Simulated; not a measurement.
## AlN (F-43m): W_Al, q = +1

Aim: the structure, spin and electronic states of W_Al in AlN (F-43m) with charge +1. The model is a cell of 54 host atoms with 1 Al taken out and 1 W put in.

Calculated with an electronic-structure code; plane-wave PAW DFT, r2SCAN; relaxation and single points of a defect supercell at fixed charge in a uniform background.

## (1) The starting structure

The cell holds 54 atoms: 26 Al, 27 N and 1 W. Cell: a = 9.269 Å, b = 9.269 Å, c = 9.269 Å, α = 60.0°, β = 60.0°, γ = 60.0°. It derives from AlN (space group F-43m). Nearest the centre at fractional (0.333, 0.667, 0.667): W35 at 0.00 Å, N34 at 1.89 Å, N30 at 1.89 Å, N18 at 1.89 Å, N36 at 1.89 Å, Al23 at 3.09 Å, Al31 at 3.09 Å, Al5 at 3.09 Å. The cell carries charge +1.

Coordinates:

```xyz
54
Lattice="0.0000 6.5542 6.5542 6.5542 0.0000 6.5542 6.5542 6.5542 0.0000" Properties=species:S:1:pos:R:3 pbc="T T T"
Al    0.0000    0.0000    0.0000
N     1.0924    1.0924    1.0924
Al    2.1847    2.1847    0.0000
N     3.2771    3.2771    1.0924
Al    4.3695    4.3695    0.0000
N     5.4618    5.4618    1.0924
Al    2.1847    0.0000    2.1847
N     3.2771    1.0924    3.2771
Al    4.3695    2.1847    2.1847
N     5.4618    3.2771    3.2771
Al    6.5542    4.3695    2.1847
N     7.6466    5.4618    3.2771
Al    4.3695    0.0000    4.3695
N     5.4618    1.0924    5.4618
Al    6.5542    2.1847    4.3695
N     7.6466    3.2771    5.4618
Al    8.7389    4.3695    4.3695
N     9.8313    5.4618    5.4618
Al    0.0000    2.1847    2.1847
N     1.0924    3.2771    3.2771
Al    2.1847    4.3695    2.1847
N     3.2771    5.4618    3.2771
Al    4.3695    6.5542    2.1847
N     5.4618    7.6466    3.2771
Al    2.1847    2.1847    4.3695
N     3.2771    3.2771    5.4618
Al    4.3695    4.3695    4.3695
N     5.4618    5.4618    5.4618
Al    6.5542    6.5542    4.3695
N     7.6466    7.6466    5.4618
Al    4.3695    2.1847    6.5542
N     5.4618    3.2771    7.6466
Al    6.5542    4.3695    6.5542
N     7.6466    5.4618    7.6466
W     8.7389    6.5542    6.5542
N     9.8313    7.6466    7.6466
Al    0.0000    4.3695    4.3695
N     1.0924    5.4618    5.4618
Al    2.1847    6.5542    4.3695
N     3.2771    7.6466    5.4618
Al    4.3695    8.7389    4.3695
N     5.4618    9.8313    5.4618
Al    2.1847    4.3695    6.5542
N     3.2771    5.4618    7.6466
Al    4.3695    6.5542    6.5542
N     5.4618    7.6466    7.6466
Al    6.5542    8.7389    6.5542
N     7.6466    9.8313    7.6466
Al    4.3695    4.3695    8.7389
N     5.4618    5.4618    9.8313
Al    6.5542    6.5542    8.7389
N     7.6466    7.6466    9.8313
Al    8.7389    8.7389    8.7389
N     9.8313    9.8313    9.8313
```

Known beforehand: the electronic dielectric constant, 4.64, and the static one, 8.51, computed on the host (DFPT, PBEsol, on the r2SCAN cell), and a cell off the functional's own equilibrium shifts the ionic part.

The cell's shortest repeat is 9.3 Å.

## (2) Relaxation, r2SCAN

Random displacements of about 0.05 Å break the site symmetry at the start, so that the relaxation can reach a distorted minimum if there is one. Forces are taken at one point at (¼, ¼, ¼). The cell holds 1 electron fewer than the neutral one, with a uniform background that keeps it neutral on the whole.

qp1.relax/input.yaml reads:

```yaml
crystal:
  lattice:
    - [0.0, 6.55418986, 6.55418986]
    - [6.55418986, 0.0, 6.55418986]
    - [6.55418986, 6.55418986, 0.0]
  atoms:
    - { symbol: Al, position: [0.0, 0.0, 0.0] }
    - { symbol: "N", position: [0.08333333, 0.08333333, 0.08333333] }
    - { symbol: Al, position: [0.0, 0.0, 0.33333333] }
    - { symbol: "N", position: [0.08333333, 0.08333333, 0.41666667] }
    - { symbol: Al, position: [0.0, 0.0, 0.66666667] }
    - { symbol: "N", position: [0.08333333, 0.08333333, 0.75] }
    - { symbol: Al, position: [0.0, 0.33333333, 0.0] }
    - { symbol: "N", position: [0.08333333, 0.41666667, 0.08333333] }
    - { symbol: Al, position: [0.0, 0.33333333, 0.33333333] }
    - { symbol: "N", position: [0.08333333, 0.41666667, 0.41666667] }
    - { symbol: Al, position: [0.0, 0.33333333, 0.66666667] }
    - { symbol: "N", position: [0.08333333, 0.41666667, 0.75] }
    - { symbol: Al, position: [0.0, 0.66666667, 0.0] }
    - { symbol: "N", position: [0.08333333, 0.75, 0.08333333] }
    - { symbol: Al, position: [0.0, 0.66666667, 0.33333333] }
    - { symbol: "N", position: [0.08333333, 0.75, 0.41666667] }
    - { symbol: Al, position: [0.0, 0.66666667, 0.66666667] }
    - { symbol: "N", position: [0.08333333, 0.75, 0.75] }
    - { symbol: Al, position: [0.33333333, 0.0, 0.0] }
    - { symbol: "N", position: [0.41666667, 0.08333333, 0.08333333] }
    - { symbol: Al, position: [0.33333333, 0.0, 0.33333333] }
    - { symbol: "N", position: [0.41666667, 0.08333333, 0.41666667] }
    - { symbol: Al, position: [0.33333333, 0.0, 0.66666667] }
    - { symbol: "N", position: [0.41666667, 0.08333333, 0.75] }
    - { symbol: Al, position: [0.33333333, 0.33333333, 0.0] }
    - { symbol: "N", position: [0.41666667, 0.41666667, 0.08333333] }
    - { symbol: Al, position: [0.33333333, 0.33333333, 0.33333333] }
    - { symbol: "N", position: [0.41666667, 0.41666667, 0.41666667] }
    - { symbol: Al, position: [0.33333333, 0.33333333, 0.66666667] }
    - { symbol: "N", position: [0.41666667, 0.41666667, 0.75] }
    - { symbol: Al, position: [0.33333333, 0.66666667, 0.0] }
    - { symbol: "N", position: [0.41666667, 0.75, 0.08333333] }
    - { symbol: Al, position: [0.33333333, 0.66666667, 0.33333333] }
    - { symbol: "N", position: [0.41666667, 0.75, 0.41666667] }
    - { symbol: W, position: [0.33333333, 0.66666667, 0.66666667] }
    - { symbol: "N", position: [0.41666667, 0.75, 0.75] }
    - { symbol: Al, position: [0.66666667, 0.0, 0.0] }
    - { symbol: "N", position: [0.75, 0.08333333, 0.08333333] }
    - { symbol: Al, position: [0.66666667, 0.0, 0.33333333] }
    - { symbol: "N", position: [0.75, 0.08333333, 0.41666667] }
    - { symbol: Al, position: [0.66666667, 0.0, 0.66666667] }
    - { symbol: "N", position: [0.75, 0.08333333, 0.75] }
    - { symbol: Al, position: [0.66666667, 0.33333333, 0.0] }
    - { symbol: "N", position: [0.75, 0.41666667, 0.08333333] }
    - { symbol: Al, position: [0.66666667, 0.33333333, 0.33333333] }
    - { symbol: "N", position: [0.75, 0.41666667, 0.41666667] }
    - { symbol: Al, position: [0.66666667, 0.33333333, 0.66666667] }
    - { symbol: "N", position: [0.75, 0.41666667, 0.75] }
    - { symbol: Al, position: [0.66666667, 0.66666667, 0.0] }
    - { symbol: "N", position: [0.75, 0.75, 0.08333333] }
    - { symbol: Al, position: [0.66666667, 0.66666667, 0.33333333] }
    - { symbol: "N", position: [0.75, 0.75, 0.41666667] }
    - { symbol: Al, position: [0.66666667, 0.66666667, 0.66666667] }
    - { symbol: "N", position: [0.75, 0.75, 0.75] }
  host:
    repeats: [3, 3, 3]
    atoms:
      - { symbol: Al, position: [0.0, 0.0, 0.0] }
      - { symbol: "N", position: [0.25, 0.25, 0.25] }
total_charge: 1
basis:
  ecutwfc: 500
  xc_grid: 2
hamiltonian:
  xc: r2scan
  pseudopotentials: { kind: paw, paw: { folder: soft_1 } }
kpoints:
  mp_grid: { grid: [1, 1, 1], shift: [0.25, 0.25, 0.25] }
scf:
  occupations: { method: fixed }
  max_iter: 100
output:
  forces: true
  charged_corrections:
    epsilon: 4.64
    static_epsilon: 8.51
    defect_position: [0.333333, 0.666667, 0.666667]
relax:
  f_tol: 0.02
  max_steps: 80
  random_displacement: { amplitude: 0.05, seed: 96 }
checkpoint:
  write: "../qp1.relax.run"
  compress: false
  write_wavefunctions: true
  write_every: 100000
```

Run with:

```console
$ dft run input.yaml --threads 4 --pin off --max-ram 7536MiB --backend cpu --events-out ev --progress --plain --runs-dir out
```

Numbers of over 12 decimals in the logs are rounded to 6 here.

Output:

```text
[... repeated set-up lines and file paths are left out, and long positions are rounded to six places ...]
Engine: dft, aarch64-unknown-linux-gnu
Pseudopotentials: kind: paw
Pseudopotential: Al, paw, valence charge 3, recommended cutoff 500 eV (meta_gga), soft_1/Al.paw
Pseudopotential: N, paw, valence charge 5, recommended cutoff 500 eV (meta_gga), soft_1/N.paw
Pseudopotential: W, paw, valence charge 14, recommended cutoff 500 eV (meta_gga), soft_1/W.paw
Functional definition: r2SCAN
  parameter k0 = 0.174
  parameter k1 = 0.065
  parameter a1 = 4.9479
  exchange = r2scan_x(k0 = k0, k1 = k1, a1 = a1)
  correlation = r2scan_c
Crystal: 54 atoms, lattice volume = 563.102 Å³
Basis set: ecut = 500 eV, 14331 PW (Γ), exchange–correlation on 144×144×144 points (8 copies of the dense FFT grid, shifted against one another)
Bands: 167, of which v1, the nominal top of the filled ones, is band 113 counted from 1 (112 counted from 0)
Symmetry: 1 space group operations
k-points: 1
Non-local potential: Al, projectors of the file, l = 0: 2, l = 1: 2, l = 2: 1
Non-local potential: N, projectors of the file, l = 0: 2, l = 1: 2, l = 2: 1
Non-local potential: W, projectors of the file, l = 0: 3, l = 1: 2, l = 2: 2, l = 3: 1
PAW form: soft (Blöchl's): semilocal exchange-correlation on the pseudo side does not see the compensation charge
PAW frozen core: Al, regenerated for the run's functional (the file was generated under x = pbe(κ = 0.804, μ = 0.219515), c = pbe(β = 0.066725))
PAW frozen core: N, regenerated for the run's functional (the file was generated under x = pbe(κ = 0.804, μ = 0.219515), c = pbe(β = 0.066725))
PAW frozen core: W, regenerated for the run's functional (the file was generated under x = pbe(κ = 0.804, μ = 0.219515), c = pbe(β = 0.066725))
PAW one-centre angular grid: Al, 302 points (default); XC on 160 Gauss nodes
PAW one-centre angular grid: N, 302 points (default); XC on 160 Gauss nodes
PAW one-centre angular grid: W, 590 points (default); XC on 160 Gauss nodes
Initial density: superposition of atomic densities (chi_scale 0.1, normalization cell, long waves kept (reshape's long-wave potential 0.01 eV rms))
Initial wavefunctions: pseudopotential atomic-orbital guess
Functional: x = r2scan, c = r2scan; τ floored in thin density (d = 2e-4 eV/Å³)
SCF iter   1: F=—  HF=-34956.866662 eV  |F-HF|=—  |Δ(HF+E_count)|=         —  Δρ=1.42e-1  dr2=1.42e2  dr2_τ=1.57e1  ethr=3.10e-3  ⟨swp⟩=5.0  Hψ=538  notcnv=0  defer=49
preconditioner: auto → Resta (q_TF=auto, 2.343 Å⁻¹)  ε∞=3.4  [insulator: Δε(μ)=0.061 eV  Ē_g=15.045 eV  n_scr=112 (ndim 8)  ℏωp=23.1 eV  f_vac=0.000  ε∞_Penn≈3.4]
SCF iter   2: F=—  HF=-34922.548829 eV  |F-HF|=—  |Δ(HF+E_count)|=    3.43e1  Δρ=5.31e-2  dr2=1.19e1  dr2_τ=3.85e0  ethr=3.10e-3  ⟨swp⟩=3.0  Hψ=325  notcnv=0  defer=50
SCF iter   3: F=—  HF=-34924.797809 eV  |F-HF|=—  |Δ(HF+E_count)|=    2.25e0  Δρ=3.28e-2  dr2=4.05e0  dr2_τ=5.77e-1  ethr=3.10e-3  ⟨swp⟩=3.0  Hψ=301  notcnv=0  defer=49
SCF iter   4: F=—  HF=-34924.993631 eV  |F-HF|=—  |Δ(HF+E_count)|=   1.96e-1  Δρ=2.19e-2  dr2=1.69e0  dr2_τ=3.28e-1  ethr=1.79e-3  ⟨swp⟩=2.0  Hψ=292  notcnv=0  defer=50
SCF iter   5: F=—  HF=-34924.988833 eV  |F-HF|=—  |Δ(HF+E_count)|=   4.80e-3  Δρ=1.49e-2  dr2=7.08e-1  dr2_τ=1.05e-1  ethr=7.47e-4  ⟨swp⟩=2.0  Hψ=123  notcnv=0  defer=52
SCF iter   6: F=—  HF=-34924.948895 eV  |F-HF|=—  |Δ(HF+E_count)|=   3.99e-2  Δρ=2.42e-3  dr2=1.78e-2  dr2_τ=3.07e-3  ethr=3.13e-4  ⟨swp⟩=2.0  Hψ=124  notcnv=0  defer=52
SCF iter   7: F=—  HF=-34924.961019 eV  |F-HF|=—  |Δ(HF+E_count)|=   1.21e-2  Δρ=1.00e-2  dr2=3.08e-1  dr2_τ=3.37e-2  ethr=7.86e-6  ⟨swp⟩=2.0  Hψ=236  notcnv=0  defer=52
SCF iter   8: F=—  HF=-34924.954653 eV  |F-HF|=—  |Δ(HF+E_count)|=   6.37e-3  Δρ=2.99e-3  dr2=2.72e-2  dr2_τ=8.20e-4  ethr=7.86e-6  ⟨swp⟩=2.0  Hψ=236  notcnv=0  defer=52
SCF iter   9: F=—  HF=-34924.955244 eV  |F-HF|=—  |Δ(HF+E_count)|=   5.91e-4  Δρ=1.85e-3  dr2=1.04e-2  dr2_τ=1.24e-3  ethr=7.86e-6  ⟨swp⟩=2.0  Hψ=123  notcnv=0  defer=52
SCF iter  10: F=—  HF=-34924.955122 eV  |F-HF|=—  |Δ(HF+E_count)|=   1.21e-4  Δρ=1.15e-3  dr2=3.96e-3  dr2_τ=2.40e-4  ethr=4.58e-6  ⟨swp⟩=1.0  Hψ=121  notcnv=0  defer=46
SCF iter  11: F=—  HF=-34924.954832 eV  |F-HF|=—  |Δ(HF+E_count)|=   2.90e-4  Δρ=1.79e-4  dr2=1.19e-4  dr2_τ=1.31e-5  ethr=1.75e-6  ⟨swp⟩=1.0  Hψ=167  notcnv=0  defer=46
SCF iter  12: F=—  HF=-34924.954835 eV  |F-HF|=—  |Δ(HF+E_count)|=   3.06e-6  Δρ=2.87e-4  dr2=2.56e-4  dr2_τ=2.80e-5  ethr=5.24e-8  ⟨swp⟩=2.0  Hψ=229  notcnv=0  defer=46
SCF iter  13: F=—  HF=-34924.954833 eV  |F-HF|=—  |Δ(HF+E_count)|=   2.01e-6  Δρ=2.24e-4  dr2=1.50e-4  dr2_τ=1.25e-5  ethr=5.24e-8  ⟨swp⟩=2.0  Hψ=122  notcnv=0  defer=46
SCF iter  14: F=-34924.954828 eV  HF=-34924.954831 eV  |F-HF|=3.14e-6  |Δ(HF+E_count)|=   2.11e-6  Δρ=5.47e-5  dr2=9.14e-6  dr2_τ=9.27e-7  ethr=4.42e-9  ⟨swp⟩=3.0  Hψ=406  notcnv=0
SCF 1 converged in 14 iterations: F = -34924.954828 eV  dr2 = 9.14e-6
  greatest PAW one-centre occupation: 1.000 electrons in one spin orbital (limit 2), on the W atom at site 34 (counted from 0), in its partial waves of l = 0
relax step   1: F+E_penalty+E_count = -34924.95482807 eV  Δ(F+E_penalty+E_count) = +0.000e0 eV  max|allowed force component| = 2.489e0 eV/Å  Δτ_max = 0.0000 Å  (14 SCF iters, dr2 threshold 1.00e-5 eV, accepted)
[... the SCF cycles and remarks between the steps are left out from here to the last step ...]
relax step   2: F+E_penalty+E_count = -34926.50402629 eV  Δ(F+E_penalty+E_count) = -1.549e0 eV  max|allowed force component| = 1.051e0 eV/Å  Δτ_max = 0.1073 Å  (20 SCF iters, dr2 threshold 1.00e-4 eV, accepted)
relax step   3: F+E_penalty+E_count = -34926.90334131 eV  Δ(F+E_penalty+E_count) = -3.993e-1 eV  max|allowed force component| = 1.366e-1 eV/Å  Δτ_max = 0.0392 Å  (25 SCF iters, dr2 threshold 6.90e-5 eV, accepted)
relax step   4: F+E_penalty+E_count = -34926.90927160 eV  Δ(F+E_penalty+E_count) = -5.930e-3 eV  max|allowed force component| = 5.486e-2 eV/Å  Δτ_max = 0.0084 Å  (16 SCF iters, dr2 threshold 1.17e-6 eV, accepted)
relax step   5: F+E_penalty+E_count = -34926.90907353 eV  Δ(F+E_penalty+E_count) = +1.981e-4 eV  max|allowed force component| = 1.439e-1 eV/Å  Δτ_max = 0.0168 Å  (37 SCF iters, rejected (line search))
relax step   6: F+E_penalty+E_count = -34926.90927160 eV  Δ(F+E_penalty+E_count) = -1.120e-9 eV  max|allowed force component| = 5.484e-2 eV/Å  Δτ_max = 0.0000 Å  (36 SCF iters, accepted)
[...]
relax step  11: F+E_penalty+E_count = -34926.98054220 eV  Δ(F+E_penalty+E_count) = -4.576e-2 eV  max|allowed force component| = 1.084e0 eV/Å  Δτ_max = 0.1443 Å  (6 SCF iters, dr2 threshold 1.00e-4 eV, accepted)
relax step  12: F+E_penalty+E_count = -34927.17046751 eV  Δ(F+E_penalty+E_count) = -1.899e-1 eV  max|allowed force component| = 7.276e-1 eV/Å  Δτ_max = 0.0507 Å  (6 SCF iters, dr2 threshold 1.00e-4 eV, accepted)
relax step  13: F+E_penalty+E_count = -34927.17017867 eV  Δ(F+E_penalty+E_count) = +2.888e-4 eV  max|allowed force component| = 2.054e0 eV/Å  Δτ_max = 0.1247 Å  (7 SCF iters, dr2 threshold 1.00e-4 eV, rejected (line search))
relax step  14: F+E_penalty+E_count = -34927.24900626 eV  Δ(F+E_penalty+E_count) = -7.854e-2 eV  max|allowed force component| = 1.255e0 eV/Å  Δτ_max = 0.0623 Å  (9 SCF iters, accepted)
relax step  15: F+E_penalty+E_count = -34927.28571979 eV  Δ(F+E_penalty+E_count) = -3.671e-2 eV  max|allowed force component| = 5.794e-1 eV/Å  Δτ_max = 0.0757 Å  (5 SCF iters, dr2 threshold 1.00e-4 eV, accepted)
relax step  16: F+E_penalty+E_count = -34927.28952868 eV  Δ(F+E_penalty+E_count) = -3.809e-3 eV  max|allowed force component| = 4.043e-1 eV/Å  Δτ_max = 0.0419 Å  (5 SCF iters, dr2 threshold 7.15e-5 eV, accepted)
relax step  17: F+E_penalty+E_count = -34927.29993182 eV  Δ(F+E_penalty+E_count) = -1.040e-2 eV  max|allowed force component| = 2.337e-2 eV/Å  Δτ_max = 0.0157 Å  (4 SCF iters, dr2 threshold 3.48e-5 eV, accepted)
relax step  18: F+E_penalty+E_count = -34927.29993789 eV  Δ(F+E_penalty+E_count) = -6.063e-6 eV  max|allowed force component| = 2.485e-2 eV/Å  Δτ_max = 0.0000 Å  (4 SCF iters, accepted)
SCF iter   1: F=—  HF=-34927.300368 eV  |F-HF|=—  |Δ(HF+E_count)|=         —  Δρ=1.70e-4  dr2=1.58e-4  dr2_τ=4.69e-4  ethr=5.99e-7  ⟨swp⟩=4.0  Hψ=329  notcnv=0  defer=52
SCF iter   2: F=—  HF=-34927.300371 eV  |F-HF|=—  |Δ(HF+E_count)|=   2.47e-6  Δρ=8.63e-5  dr2=3.67e-5  dr2_τ=1.67e-6  ethr=6.99e-8  ⟨swp⟩=3.0  Hψ=288  notcnv=0  defer=50
SCF iter   3: F=—  HF=-34927.300116 eV  |F-HF|=—  |Δ(HF+E_count)|=   2.55e-4  Δρ=3.19e-5  dr2=5.27e-6  dr2_τ=9.60e-7  ethr=1.62e-8  ⟨swp⟩=2.0  Hψ=208  notcnv=0  defer=50
SCF iter   4: F=—  HF=-34927.300116 eV  |F-HF|=—  |Δ(HF+E_count)|=   1.05e-7  Δρ=9.41e-6  dr2=5.53e-7  dr2_τ=8.98e-8  ethr=2.33e-9  ⟨swp⟩=2.0  Hψ=228  notcnv=0  defer=50
SCF iter   5: F=—  HF=-34927.300116 eV  |F-HF|=—  |Δ(HF+E_count)|=   2.80e-8  Δρ=4.15e-6  dr2=1.10e-7  dr2_τ=1.78e-8  ethr=4.42e-11  ⟨swp⟩=4.0  Hψ=479  notcnv=0
SCF iter   6: F=-34927.300116 eV  HF=-34927.300116 eV  |F-HF|=1.91e-9  |Δ(HF+E_count)|=   1.18e-8  Δρ=1.35e-6  dr2=1.04e-8  dr2_τ=1.51e-9  ethr=4.42e-11  ⟨swp⟩=4.0  Hψ=398  notcnv=0
SCF 19 converged in 6 iterations: F = -34927.300116 eV  dr2 = 1.04e-8
relax step  19: F+E_penalty+E_count = -34927.30011562 eV  Δ(F+E_penalty+E_count) = -1.777e-4 eV  max|allowed force component| = 9.370e-3 eV/Å  Δτ_max = 0.0021 Å  (6 SCF iters, accepted)
NSCF: frozen V_eff on 1 k-points
the band table was solved once a step of the walk had ended and its energy, with any forces and stress, was formed, with the checks that follow a solve (982 applications of the Hamiltonian). They found nothing against the state; [...]
iter 1 solved again at ethr=4.64e-12 eV; its pass at ethr=3.10e-3 eV (dr2=1.05e-8 eV) is discarded
SCF iter   1: F=—  HF=-34927.300116 eV  |F-HF|=—  |Δ(HF+E_count)|=         —  Δρ=1.35e-6  dr2=1.04e-8  dr2_τ=1.51e-9  ethr=4.64e-12  ⟨swp⟩=1.0  Hψ=467  notcnv=0
SCF iter   2: F=-34927.300116 eV  HF=-34927.300116 eV  |F-HF|=1.14e-9  |Δ(HF+E_count)|=  6.26e-10  Δρ=6.31e-7  dr2=2.23e-9  dr2_τ=2.36e-10  ethr=4.62e-12  ⟨swp⟩=3.0  Hψ=366  notcnv=0
SCF 20 converged in 2 iterations: F = -34927.300116 eV  dr2 = 2.23e-9
NSCF: frozen V_eff on 1 k-points
the band table was solved once a step of the walk had ended and its energy, with any forces and stress, was formed, with the checks that follow a solve (650 applications of the Hamiltonian). They found nothing against the state; [...]
SCF converged after 2 iterations
Free energy (F): -34927.300116 eV
Harris-Foulkes:  -34927.300116 eV  (|F-HF|=1.14e-9)
Internal energy: -34927.300116 eV  (E = F + TS)
E sigma→0 (E₀):  -34927.300116 eV
Fermi energy:    9.813835 eV
--- Per-component energies (eV) ---
  E_band       = 90.813117
  E_kinetic    = 4653.239239
  E_local      = -7179.136106  (includes V_loc(G=0)·N_el)
  E_nonlocal   = 1142.070741
  E_hartree    = 2756.299050
  E_xc         = -2803.835010
  E_vxc        = -3387.313075  (∫ρ·V_xc dr)
  E_paw        = -24467.473399  (= ΣΔE_a)
  E_vpaw       = -831.154109  (= ΣTr[D̂ρ^β])
  E_aug_tail   = -0.000078  (compensation charges beyond the density's cutoff)
  E_vtau       = 180.508313  (kinetic-family band-sum trace: ∫τ·v_τ [+ j·A + Jᵃ·Aᵃ] dr)
  E_ewald      = -9025.515339
  E_core_change = -2.949214  (= ΣΔE_core)
  E_smearing   = -0.000000  (= −TS)
  E_closure    = 0.000000  (closes the sum)
  E_deformation_potential = 17.612338  (in the stress; not in F)
  Σ components = -34927.300116   (vs F -34927.300116, Δ=0.00e0)
--- Forces (eV/Å), atoms counted from 1 ---
  atom   1  Al    -0.00252672     0.00149971    -0.00035227
  atom   2  N     -0.00055757     0.00063926    -0.00117527
  [... 2 atoms left out ...]
  atom   5  Al    -0.00503536     0.00555686    -0.00092469
  [... 7 atoms left out ...]
  atom  13  Al    -0.00038715    -0.00201626     0.00415286
  [... 4 atoms left out ...]
  atom  18  N      0.00270744    -0.00144052    -0.00169831
  [... 4 atoms left out ...]
  atom  23  Al    -0.00024439    -0.00175898    -0.00180132
  [... 6 atoms left out ...]
  atom  30  N      0.00093248    -0.00248495     0.00241609
  atom  31  Al     0.00352816    -0.00010533    -0.00182388
  [... 2 atoms left out ...]
  atom  34  N      0.00238839     0.00458476    -0.00071380
  atom  35  W      0.00946118    -0.00448456     0.00475413
  atom  36  N     -0.00471683    -0.00537153    -0.00222695
  [... 16 atoms left out ...]
  atom  53  Al    -0.00005896     0.00107418     0.00492102
  [... 1 atom left out ...]
  max |Σ_I F_I| component: 1.32e-2 eV/Å
--- Charged-cell corrections in eV (Makov–Payne, q = +1.000 e, ε = 8.510) ---
  F (periodic)     = -34927.300116  (uncorrected; the corrections below are reported, never added to it)
  E_corr1          = +0.295917  (monopole, q²α_M/2εL)
  F Makov-Payne    = -34927.004199  (F + E_corr1; no measured alignment; for a localised charge, not one spread in a band: unchecked)
  no potential alignment in this run, which stands beside a crystal: run the host's input off dft write-host-input, and read the two finished runs by dft place-levels (neither reads a slab, a wire or a sheet, whose cell leaves a vacuum)
--- Band table (eV) ---
  k-point 0: bands = ["-67.2344", "-31.4976", "-30.8155", "-30.5949", [... 159 left out ...] "18.4591", "18.4644", "18.5561", "18.5701"]
--- Relaxed structure (19 steps of the walk, 16 accepted, 0 SCFs on fresh bases) ---
  F+E_penalty+E_count = -34927.30011562 eV   max|allowed force component| = 9.370e-3 eV/Å
  atoms:
    - { symbol: Al, position: [0.000776, -0.000645, -0.000411] }
    - { symbol: N, position: [0.084882, 0.081843, 0.082069] }
    [... 2 atoms left out ...]
    - { symbol: Al, position: [-0.005632, 0.012672, 0.660904] }
    [... 7 atoms left out ...]
    - { symbol: Al, position: [-0.005613, 0.660636, 0.012907] }
    [... 4 atoms left out ...]
    - { symbol: N, position: [0.064836, 0.756826, 0.757070] }
    [... 4 atoms left out ...]
    - { symbol: Al, position: [0.332587, 0.012020, 0.661263] }
    [... 6 atoms left out ...]
    - { symbol: N, position: [0.423215, 0.417478, 0.738656] }
    - { symbol: Al, position: [0.332571, 0.660978, 0.012300] }
    [... 2 atoms left out ...]
    - { symbol: N, position: [0.423171, 0.738369, 0.417778] }
    - { symbol: W, position: [0.309863, 0.688632, 0.688969] }
    - { symbol: N, position: [0.421045, 0.755950, 0.756272] }
    [... 16 atoms left out ...]
    - { symbol: Al, position: [0.676328, 0.663298, 0.663583] }
    [... 1 atom left out ...]
```

Elapsed: 4 min, on 4 threads of Arm Neoverse V1, shared host; peak memory 1.2 GiB.

(Part 1 of 2 ends here.)

[Logs are printed without paths, hosts, clocks, repeated set-up lines and the standing remarks that a program may print on its own settings, such as how far it seeks lower states.]

[Hosts, paths, dates, database ids (printed as entryN), source tags and the programs' standing remarks are cut or masked in the printed files.]

[A defect's name tells the site on which it was built; relaxed atoms can leave that site.]

[For some hosts the program warned that the k-mesh of the response run may be too coarse for force constants and the static dielectric constant; such warnings are not shown here.]
